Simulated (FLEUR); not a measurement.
# NiI2: parallel and opposed starts

A self-consistent run ends on one state, which hangs on the start. Several orders of NiI2 are started in FLEUR and their energies compared.

Method: PBE with U = 6 eV on Ni d; all-electron FLAPW, Dirac cores, scalar-relativistic bands, in FLEUR MaX-R8.1.

The database entry behind the starting cell differs from later determinations by our own check (c about 0.7 % short), so it need not match the best structure at ambient conditions.

## Step 1: Starting point

It takes space group R-3m (No. 166, trigonal). The conventional cell has a = 3.903 Å, b = 3.903 Å, c = 19.670 Å, α = 90.00°, β = 90.00°, γ = 120.00°. Nearest to Ni lie 6 I at 2.79 Å. Nearest to I lie 3 Ni at 2.79 Å. Farther neighbours and most contacts between anions are not listed.

Structure file:

```
Ni I
1.0
     1.95150    1.12670    6.55667
    -1.95150    1.12670    6.55667
     0.00000   -2.25340    6.55667
Ni I
1 2
Direct
  0.00000 0.00000 0.00000
  0.25000 0.25000 0.25000
  0.75000 0.75000 0.75000
```

## Step 2: Order 1, typed as ferro +

The parallel start comes first: it shows whether parallel moments hold. The U counters the self-interaction that shrinks the moments of a localised shell.

inpgen writes inp.xml from crystal.txt; cutoffs, mixing, functional, smearing and local orbitals are then set in the file. The k list default-1 (kpts.xml, not shown) is a Γ-centred 8×8×8 mesh; where the ranks do not divide the number of points, some are split in two of half the weight.

inp.xml

```
<?xml version="1.0" encoding="UTF-8" standalone="no"?>
<fleurInput fleurInputVersion="0.39">
   <comment>
      NiI2
   </comment>
   <calculationSetup>
      <cutoffs Kmax="3.6" Gmax="10.8" GmaxXC="10.8" numbands="0"/>
      <scfLoop itmax="120" minDistance="0.0001" maxIterBroyd="15" imix="Anderson" alpha="0.05" precondParam="0.0" spinf="2.0" sdNocoIR="T"/>
      <coreElectrons ctail="T" frcor="F" kcrel="0" coretail_lmax="0"/>
      <xcFunctional name="pbe" relativisticCorrections="F"/>
      <magnetism jspins="2"/>
      <soc l_soc="F" theta="0.0" phi="0.0" spav="F"/>
      <expertModes spex="0" secvar="F"/>
      <geometryOptimization l_f="F" forcealpha="1.0" forcemix="BFGS" epsdisp="0.00001" epsforce="0.00001"/>
      <ldaU l_linMix="F" mixParam="0.05" spinf="1.0"/>
   </calculationSetup>
   <cell>
      <bzIntegration valenceElectrons="52.0" mode="hist" fermiSmearingEnergy="0.00183747">
         <kPointListSelection listName="default-1"/>
         <xi:include xmlns:xi="http://www.w3.org/2001/XInclude" href="kpts.xml"> </xi:include>
      </bzIntegration>
      <xi:include xmlns:xi="http://www.w3.org/2001/XInclude" href="sym.xml"> </xi:include>
      <bulkLattice scale="1.0">
         <bravaisMatrix>
            <row-1>    3.6878005321191054     2.1291526299328165    12.3903042903569904</row-1>
            <row-2>   -3.6878005321191054     2.1291526299328165    12.3903042903569904</row-2>
            <row-3>    0.0000000000000000    -4.2583052598656330    12.3903042903569904</row-3>
         </bravaisMatrix>
      </bulkLattice>
   </cell>
   <atomSpecies>
      <species name="Nickel (Ni2.001" element="Ni" atomicNumber="28">
         <mtSphere radius="2.57" gridPoints="849" logIncrement="0.015"/>
         <atomicCutoffs lmax="10" lnonsphr="8"/>
         <electronConfig flipSpins="F">
            <coreConfig>(1s1/2) (2s1/2) (2p1/2) (2p3/2)</coreConfig>
            <valenceConfig>(3s1/2) (3p1/2) (3p3/2) (4s1/2) (3d3/2) (3d5/2)</valenceConfig>
            <stateOccupation state="(3d3/2)" spinUp="2.0" spinDown="1.2"/>
            <stateOccupation state="(3d5/2)" spinUp="3.0" spinDown="1.8"/>
         </electronConfig>
         <energyParameters s="4" p="4" d="3" f="4"/>
         <ldaU l="2" U="6.0" J="0.0" l_amf="F"/>
         <lo type="SCLO" l="0" n="3" eDeriv="0"/>
         <lo type="SCLO" l="1" n="3" eDeriv="0"/>
      </species>
      <species name="Iodine (I)" element="I" atomicNumber="53">
         <mtSphere radius="2.57" gridPoints="849" logIncrement="0.015"/>
         <atomicCutoffs lmax="10" lnonsphr="8"/>
         <electronConfig flipSpins="F">
            <coreConfig>(1s1/2) (2s1/2) (2p1/2) (2p3/2) (3s1/2) (3p1/2) (3p3/2) (4s1/2) (3d3/2) (3d5/2) (4p1/2) (4p3/2)</coreConfig>
            <valenceConfig>(5s1/2) (4d3/2) (4d5/2) (5p1/2) (5p3/2)</valenceConfig>
            <stateOccupation state="(5p1/2)" spinUp="0.833333" spinDown="0.833333"/>
            <stateOccupation state="(5p3/2)" spinUp="1.666667" spinDown="1.666667"/>
         </electronConfig>
         <energyParameters s="5" p="5" d="5" f="4"/>
         <lo type="SCLO" l="2" n="4" eDeriv="0"/>
      </species>
   </atomSpecies>
   <atomGroups>
      <atomGroup species="Nickel (Ni2.001">
         <relPos label="                   1">.0000000000 .0000000000 .0000000000</relPos>
         <force calculate="T" relaxXYZ="TTT"/>
      </atomGroup>
      <atomGroup species="Iodine (I)">
         <relPos label="                   2">1.000/4.000 1.000/4.000 1.000/4.000</relPos>
         <relPos label="                   3">-1.000/4.000 -1.000/4.000 -1.000/4.000</relPos>
         <force calculate="T" relaxXYZ="TTT"/>
      </atomGroup>
   </atomGroups>
   <output dos="F" band="F" slice="F">
      <bandDOS minEnergy="-.5*Htr" maxEnergy="0.5*Htr" sigma="0.015" storeEVData="T"/>
      <plotting iplot="0" polar="F">
         <plot TwoD="T" vec1="  1.0  0.0  0.0" vec2="  0.0  1.0  0.0" vec3="  0.0  0.0  1.0" zero="  0.0  0.0  0.0" file="plot"/>
      </plotting>
      <moessbauerParams electricFieldGradient="F" isomerShift="F" coreHyperfine="F" valenceHyperfine="F"/>
   </output>
</fleurInput>
```

crystal.txt

```
NiI2
&input film=F cartesian=F /
1.95149999998  1.12669905031  6.55666666670
-1.95149999998  1.12669905031  6.55666666670
0.00000000000  -2.25339810062  6.55666666670
1.8897261246
1.0 1.0 1.0

3
28 0.00000000000  0.00000000000  0.00000000000 : 2.001
53 0.25000000000  0.25000000000  0.25000000000
53 0.75000000000  0.75000000000  0.75000000000

&kpt div1=8 div2=8 div3=8 gamma=T /
```

Started as:

```console
$ OMP_NUM_THREADS=1 inpgen -f crystal.txt > inpgen.log  # inp.xml is then edited as shown
$ OMP_NUM_THREADS=1 mpirun -n 4 fleur_MPI > fleur.log
```

Output:

```text
Welcome to FLEUR        (www.flapw.de)
      MaX-Release 8.1          (www.max-centre.eu)

 ========== k-point set info ==========
 Selected k-point list: default-1
 k-point list type: mesh
 0 x 0 x 0
 Number of k points: 68

 ------------Calculation Setup---------------------------
 Number of MPI-tasks      :            4
 Number of PE/node        :            4
 Number of OMP-threads    :            1
 k-points in parallel     :            4
 pe's per k-point         :            1
 No of k-point loops      :           17
 Eigenvalue solver        :       lapack
 Number of basis functions:          507
 Approximate size of matrices (H+S) per k-point:         0.004 GB
 --------------------------------------------------------
 no density matrix found ... skipping LDA+U
 Reset of history
 Iteration:     1   Distance:      24.35652207 me/bohr^3
 Iteration:     2   Distance:      24.54955252 me/bohr^3
 Iteration:     3   Distance:      20.15343718 me/bohr^3
 Iteration:     4   Distance:      13.25690947 me/bohr^3
 Iteration:     5   Distance:      16.68885815 me/bohr^3
 Iteration:     6   Distance:       9.59110545 me/bohr^3
 Iteration:     7   Distance:      10.63066515 me/bohr^3
 Iteration:     8   Distance:       8.90587962 me/bohr^3
 Iteration:     9   Distance:       5.71134444 me/bohr^3
 Iteration:    10   Distance:       5.64325811 me/bohr^3
[... 12 iterations left out ...]
 Iteration:    23   Distance:       0.03778994 me/bohr^3
 Iteration:    24   Distance:       0.02503633 me/bohr^3
 Iteration:    25   Distance:       0.05230949 me/bohr^3
 Iteration:    26   Distance:       0.00598600 me/bohr^3
 Iteration:    27   Distance:       0.00258214 me/bohr^3
 Iteration:    28   Distance:       0.00339945 me/bohr^3
 Iteration:    29   Distance:       0.00083555 me/bohr^3
 Iteration:    30   Distance:       0.00011622 me/bohr^3
 Iteration:    31   Distance:       0.00010987 me/bohr^3
 Iteration:    32   Distance:       0.00005207 me/bohr^3

 ********************************************************************
 Run finished successfully
 Stop message:
   all done
 ********************************************************************

--- out.xml (last complete iteration) ---
<iteration numberForCurrentRun="   32" overallNumber="   32">
         [... left out ...]
         <bandgap value="1.2722279764" units="eV"/>
         <sumValenceSingleParticleEnergies value="-49.4817253517" units="Htr"/>
         <FermiEnergy value="0.1771115871" units="Htr"/>
         <valenceDensity>
            <mtCharges spin="1">
               <mtCharge atomType="1" total="9.3814027" s="1.2197917" p="3.2139931" d="4.9283240" f="0.0155275"/>
               <mtCharge atomType="2" total="7.5106715" s="0.8205215" p="1.6744088" d="5.0103691" f="0.0042812"/>
            </mtCharges>
            <mtCharges spin="2">
               <mtCharge atomType="1" total="7.8043610" s="1.2128401" p="3.2117350" d="3.3620028" f="0.0144621"/>
               <mtCharge atomType="2" total="7.3575679" s="0.8157762" p="1.5283443" d="5.0086521" f="0.0038437"/>
            </mtCharges>
            <spinDependentCharge spin="1" total="27.0000000" interstitial="2.5972542" mtSpheres="24.4027458"/>
            <spinDependentCharge spin="2" total="25.0000000" interstitial="2.4805032" mtSpheres="22.5194968"/>
            <totalCharge value="52.0000000000"/>
         </valenceDensity>
         [... left out ...]
         <allElectronCharges>
            <spinDependentCharge spin="1" total="68.0000000" interstitial="2.5974897" mtSpheres="65.4025103"/>
            <spinDependentCharge spin="2" total="66.0000000" interstitial="2.4807373" mtSpheres="63.5192627"/>
            <totalCharge value="133.9999999813"/>
         </allElectronCharges>
         <magneticMomentsInMTSpheres units="muBohr">
            <globalMagMoment atomType="1" vec="0.00000   0.00000   1.57704"/>
            <localMagMoment atomType="1" vec="0.00000   0.00000   1.57704"/>
            <globalMagMoment atomType="2" vec="0.00000   0.00000   0.15310"/>
            <localMagMoment atomType="2" vec="0.00000   0.00000   0.15310"/>
         </magneticMomentsInMTSpheres>
         <moessbauerParams unitsHFF="kG" unitsIS="e/bohr^3" unitsEFG="Htr/bohr^2">
         </moessbauerParams>
         <totalEnergy value="   -15758.9061551848" units="Htr">
            <sumOfEigenvalues value="    -9548.3145505154">
               <coreElectrons value="-9498.8328251637"/>
               <valenceElectrons value="-49.4817253517"/>
            </sumOfEigenvalues>
            <densityCoulombPotentialIntegral value="-25627.4193075396"/>
            <densityEffectivePotentialIntegral value="-26184.3964254526"/>
            <chargeDenXCDenIntegral value="-426.9695129059"/>
            <FockExchangeEnergyValence value="0.0000000000"/>
            <FockExchangeEnergyCore value="0.0000000000"/>
            <atomTypeDependentContributions atomType="1">
               <electronNucleiInteractionDifferentMTs value="1824.8593476079"/>
               <MadelungTerm value="-7.6576083133"/>
            </atomTypeDependentContributions>
            <atomTypeDependentContributions atomType="2">
               <electronNucleiInteractionDifferentMTs value="17268.6642356305"/>
               <MadelungTerm value="-53.9851304574"/>
            </atomTypeDependentContributions>
            <dftUCorrection value="-0.8574585629"/>
            <tkbTimesEntropy value="0.0000000000"/>
            <freeEnergy value="-15758.9061551848"/>
            <extrapolationTo0K value="-15758.9061551848"/>
         </totalEnergy>
         <ldaUDensityMatrix>
            <densityMatrixFor spin="1" atomType="1" uIndex="1" l="2" U="6.00000000" J="0.00000000">
               (+0.98293,+0.00000) (+0.00000,+0.00000) (+0.00000,+0.00000) (+0.00000,-0.01298) (+0.00000,+0.00000)
               (+0.00000,+0.00000) (+0.99392,+0.00000) (+0.00000,+0.00000) (+0.00000,+0.00000) (+0.00000,+0.01298)
               (+0.00000,+0.00000) (+0.00000,+0.00000) (+0.97463,+0.00000) (+0.00000,+0.00000) (+0.00000,+0.00000)
               (+0.00000,+0.01298) (+0.00000,+0.00000) (+0.00000,+0.00000) (+0.99392,+0.00000) (+0.00000,+0.00000)
               (+0.00000,+0.00000) (+0.00000,-0.01298) (+0.00000,+0.00000) (+0.00000,+0.00000) (+0.98293,+0.00000)
            </densityMatrixFor>
            <densityMatrixFor spin="2" atomType="1" uIndex="1" l="2" U="6.00000000" J="0.00000000">
               (+0.73369,+0.00000) (+0.00000,+0.00000) (+0.00000,+0.00000) (+0.00000,+0.34463) (+0.00000,+0.00000)
               (+0.00000,+0.00000) (+0.46286,+0.00000) (+0.00000,+0.00000) (+0.00000,+0.00000) (+0.00000,-0.34463)
               (+0.00000,+0.00000) (+0.00000,+0.00000) (+0.96889,+0.00000) (+0.00000,+0.00000) (+0.00000,+0.00000)
               (+0.00000,-0.34463) (+0.00000,+0.00000) (+0.00000,+0.00000) (+0.46286,+0.00000) (+0.00000,+0.00000)
               (+0.00000,+0.00000) (+0.00000,+0.34463) (+0.00000,+0.00000) (+0.00000,+0.00000) (+0.73369,+0.00000)
            </densityMatrixFor>
         </ldaUDensityMatrix>
         <ldaUDensityMatrixConvergence>
            <distance spin="1" distance="0.000001"/>
            <distance spin="2" distance="0.000004"/>
         </ldaUDensityMatrixConvergence>
         <densityConvergence units="me/bohr^3">
            <chargeDensity spin="1" distance="0.0000254637"/>
            <chargeDensity spin="2" distance="0.0000372318"/>
            <overallChargeDensity distance="0.0000368469"/>
            <spinDensity distance="0.0000520723"/>
         </densityConvergence>
      </iteration>
```

Wall time 2.2 min (4 MPI ranks of Intel Xeon Platinum 8375C at 2.90GHz (Ice Lake), shared host); peak memory 0.36 GiB.

Spin moment in the muffin-tin sphere by atom:

```tsv
atom	spin moment in the muffin-tin sphere (μB)
Ni1	1.58
I2	0.15
I3	0.15
```

This step gave:

| Item | Value |
| --- | --- |
| free energy | -428821.6822 eV |
| program's band gap on this mesh (in a metal only a level spacing) | 1.272 eV |
| magnetization | 2 μB |
| final state | ferromagnetic |

After 32 cycles the largest moment stands at 1.58 μB.

(Continued in part 2 of 2.)

[Logs and program files are shortened in this print: banners, set-up blocks, solver, clock and traceback lines can be left out without a mark of their own.]

[Logs are printed without paths, hosts, clocks, repeated set-up lines and the standing remarks that a program may print on its own settings, such as how far it seeks lower states.]

[Hosts, paths, dates, database ids (printed as entryN), source tags and the programs' standing remarks are cut or masked in the printed files.]

[Where a cell is said to come from a database of computed structures, the database is the Materials Project.]
